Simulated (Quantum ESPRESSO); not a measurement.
# Nd L₃-edge XANES of NdO (Fm-3m), part 2 of 2

Aim: the near-edge shape at the Nd L₃ edge of NdO (Fm-3m), and what the core hole does to it.

Quantum ESPRESSO 7.5; X-ray absorption near-edge structure, plane-wave PAW LDA, one-electron final states by a Lanczos continued fraction.

So far. Step 8 (Spectrum with XCH, other settings, Nd atom 1): The first core-hole run, which has the sound setting, is the one that is kept. Step 11 (Spectrum with HCH, Nd atom 1): The time allowed ran out, so this step gives no result.

### 14. Spectrum with XCH, Nd atom 1

Changed against the first core-hole run: supercell atoms from 12 to 6.

File xspectra.in:

```
&input_xspectra
   calculation='xanes_dipole', edge='L3'
   prefix='x', outdir='tmp', xiabs=1, xe0=14.9141
   xonly_plot=.false., x_save_file='xanes.sav'
   xniter=3000, xcheck_conv=20, xerror=0.005
   xcoordcrys=.false., xepsilon(1)=1, xepsilon(2)=0, xepsilon(3)=0
/
&plot
   xnepoint=501, xemin=-10, xemax=70, terminator=.true., cut_occ_states=.true.
   xgamma=0.4
/
&pseudos
   filecore='../Nd.wfc'
/
&cut_occ
   cut_desmooth=0.1, cut_stepl=0.05, cut_stepu=0.05, cut_ierror=1e-5
/
7 7 7 0 0 0
```

The run is started by

```sh
OMP_NUM_THREADS=1 mpirun --oversubscribe --bind-to none -np 4 xspectra.x -nk 4 -in xspectra.in > xspectra.out
```

It took 8 min on 4 MPI ranks of Arm Neoverse V2, shared host; peak memory 0.05 GiB.

The run was cut off at its time limit.

The time allowed ran out, so this step gives no result.

### 15. Reference energy of the supercell

The cell, mesh and cutoff change for the next run, so it gets a reference energy of its own.

File scf.in:

```
&control
   calculation='scf', prefix='x', pseudo_dir='../pp', outdir='tmp', tprnfor=.true.
/
&system
   ibrav=0, nat=12, ntyp=2, nbnd=63
   ecutwfc=35, ecutrho=250
   occupations='smearing', smearing='mv', degauss=0.015
/
&electrons
   conv_thr=1.2e-07, electron_maxstep=120
   mixing_beta=0.5
/
ATOMIC_SPECIES
Nd 1.0 Nd.lda-spdn-kjpaw.UPF
O 1.0 O.lda-n-kjpaw.UPF
CELL_PARAMETERS angstrom
  2.52581700 5.05163400 2.52581700
  5.05163400 -2.52581700 -2.52581700
  -2.52581700 5.05163400 -2.52581700
ATOMIC_POSITIONS crystal
Nd   0.00000000 0.00000000 0.00000000
Nd   0.50000000 0.33333333 0.16666667
Nd   0.00000000 0.66666667 0.33333333
Nd   0.00000000 0.33333333 0.66666667
Nd   0.50000000 0.66666667 0.83333333
Nd   0.50000000 0.00000000 0.50000000
O    0.75000000 0.00000000 0.75000000
O    0.25000000 0.33333333 0.91666667
O    0.75000000 0.66666667 0.08333333
O    0.75000000 0.33333333 0.41666667
O    0.25000000 0.66666667 0.58333333
O    0.25000000 0.00000000 0.25000000
K_POINTS automatic
5 5 5 0 0 0
```

The run is started by

```sh
OMP_NUM_THREADS=1 mpirun --oversubscribe --bind-to none -np 4 pw.x -nk 4 -in scf.in > scf.out
```

Run time: 97 s. Hardware: 4 MPI ranks; peak memory 0.22 GiB; 6.4 min of CPU time.

### 16. Supercell with XCH, Nd atom 1

A test of how far the result depends on this setting.

Changed against the first core-hole run: cutoff (Ry) to 35 and density cutoff (Ry) to 250.

Changes to scf.in since step 15:

```diff
@@ -4,3 +4,3 @@
 &system
-   ibrav=0, nat=12, ntyp=2, nbnd=63
+   ibrav=0, nat=12, ntyp=3, nbnd=64
    ecutwfc=35, ecutrho=250
@@ -13,2 +13,3 @@
 ATOMIC_SPECIES
+Nd0 1.0 Nd.lda-spdn-kjpaw-2pch.UPF
 Nd 1.0 Nd.lda-spdn-kjpaw.UPF
@@ -20,3 +21,3 @@
 ATOMIC_POSITIONS crystal
-Nd   0.00000000 0.00000000 0.00000000
+Nd0  0.00000000 0.00000000 0.00000000
 Nd   0.50000000 0.33333333 0.16666667
```

Wall time 90 s (4 MPI ranks); peak memory 0.23 GiB.

### 17. Spectrum with XCH, Nd atom 1

Changed against the first core-hole run: cutoff (Ry) to 35 and density cutoff (Ry) to 250.

Changes to xspectra.in since step 14:

```diff
@@ -2,3 +2,3 @@
    calculation='xanes_dipole', edge='L3'
-   prefix='x', outdir='tmp', xiabs=1, xe0=14.9141
+   prefix='x', outdir='tmp', xiabs=1, xe0=14.8327
    xonly_plot=.false., x_save_file='xanes.sav'
@@ -17,2 +17,2 @@
 /
-7 7 7 0 0 0
+4 5 5 0 0 0
```

The run is started by

```sh
OMP_NUM_THREADS=1 mpirun --oversubscribe --bind-to none -np 4 xspectra.x -nk 4 -in xspectra.in > xspectra.out
```

It took 3.5 min on 4 MPI ranks; peak memory 0.05 GiB.

The run was cut off at its time limit.

The time allowed ran out, so this step gives no result.

### 18. With and without the hole

Both curves are counted from their own zero, so only the shift of weight within the empty states shows.

| E (eV) | no hole | XCH |
| --- | --- | --- |
| -2.0 | 0.31 | 0.43 |
| -1.0 | 0.45 | 0.65 |
| 0.0 | 0.67 | 1.01 |
| 1.0 | 0.95 | 1.44 |
| 2.0 | 1.25 | 1.86 |
| 3.0 | 1.54 | 2.04 |
| 4.0 | 1.74 | 1.83 |
| 5.0 | 1.74 | 1.51 |
| 6.0 | 1.60 | 1.21 |
| 7.0 | 1.34 | 0.96 |
| 8.0 | 1.06 | 0.80 |
| 9.0 | 0.87 | 0.72 |
| 10.0 | 0.79 | 0.69 |
| 11.0 | 0.76 | 0.69 |
| 12.0 | 0.76 | 0.70 |
| 13.0 | 0.72 | 0.67 |
| 14.0 | 0.68 | 0.64 |
| 15.0 | 0.68 | 0.65 |
| 16.0 | 0.72 | 0.69 |
| 17.0 | 0.72 | 0.69 |
| 18.0 | 0.70 | 0.67 |
| 19.0 | 0.68 | 0.67 |
| 20.0 | 0.70 | 0.67 |
| 21.0 | 0.72 | 0.68 |
| 22.0 | 0.70 | 0.68 |
| 23.0 | 0.67 | 0.67 |
| 24.0 | 0.64 | 0.66 |
| 25.0 | 0.65 | 0.66 |
| 26.0 | 0.68 | 0.68 |
| 27.0 | 0.70 | 0.73 |
| 28.0 | 0.74 | 0.82 |
| 29.0 | 0.81 | 0.91 |
| 30.0 | 0.90 | 0.95 |
| 31.0 | 0.96 | 0.94 |
| 32.0 | 0.97 | 0.92 |

With each curve scaled to its own mean, the area from −2 to 6 eV with the hole is 11.2 against 9.3, and the centre of weight from −1 to 20 eV moves by -0.7 eV: the hole pulls the absorber's empty states down.

### 19. Runs not followed above

These runs aren't followed: redraws of a spectrum that repeat one shown, runs with a planted fault or a state judged unsound, or a program's part that gave no sound spectrum.

| program | step | status | elapsed |
| --- | --- | --- | --- |
| Quantum ESPRESSO | no core hole, redrawn | converged | 18 s |
| Quantum ESPRESSO | spectrum with XCH, redrawn | converged | 11 s |

### 20. Results

| Property | Result |
| --- | --- |
| absorber and edge | Nd L₃, atom 1 of the ground-state input (counted from 1) |
| surroundings | 6 O at 2.53 Å (octahedral, site symmetry m-3m) |
| highest intensity below 24 eV | 3.0 eV above the zero, height 2.05 |

In words: The Nd L₃ edge of atom 1, with 6 O at 2.53 Å (octahedral, site symmetry m-3m), has its highest intensity of the first 24 eV at 3.0 eV above the zero, 2.0 times the mean level of the first 20 eV (Lorentzian half width 1.82 eV (not a setting of the program: the run's 0.4 eV curve was folded afterwards with a further Lorentzian)). With each curve scaled to its own mean, the area from −2 to 6 eV with the hole is 11.2 against 9.3, and the centre of weight from −1 to 20 eV moves by -0.7 eV: the hole pulls the absorber's empty states down. Only the L₃ part is meant: spin–orbit coupling of the core level isn't computed and the L₂ copy isn't added. The run has no spin polarisation, although Nd can carry a moment. Lanthanide 4f electrons are frozen in the core. The unit cell's mesh shows no gap over 0.35 eV. That is right for a metallic compound; for a small-gap or correlated insulator it would be the fault of the functional or of the assumed magnetic order, and the hole would be screened too well. The holes are only 6.2 Å apart, so the shape is probably not converged with cell size; no larger cell was run here. The structure is a computed Materials Project entry and may be a hypothetical form.

[Logs are printed without paths, hosts, clocks, repeated set-up lines and the standing remarks that a program may print on its own settings, such as how far it seeks lower states.]

[Hosts, paths, dates, database ids (printed as entryN), source tags and the programs' standing remarks are cut or masked in the printed files.]

[Lists of maxima count a maximum above −3 eV only where it reaches 4 % of the highest in the window and stands out from its surroundings by 2 % of it (1.5 % where it reaches 55 %); shoulders and weaker maxima are passed over, and of the rest the first, up to two pre-edge ones and the few strongest are named.]
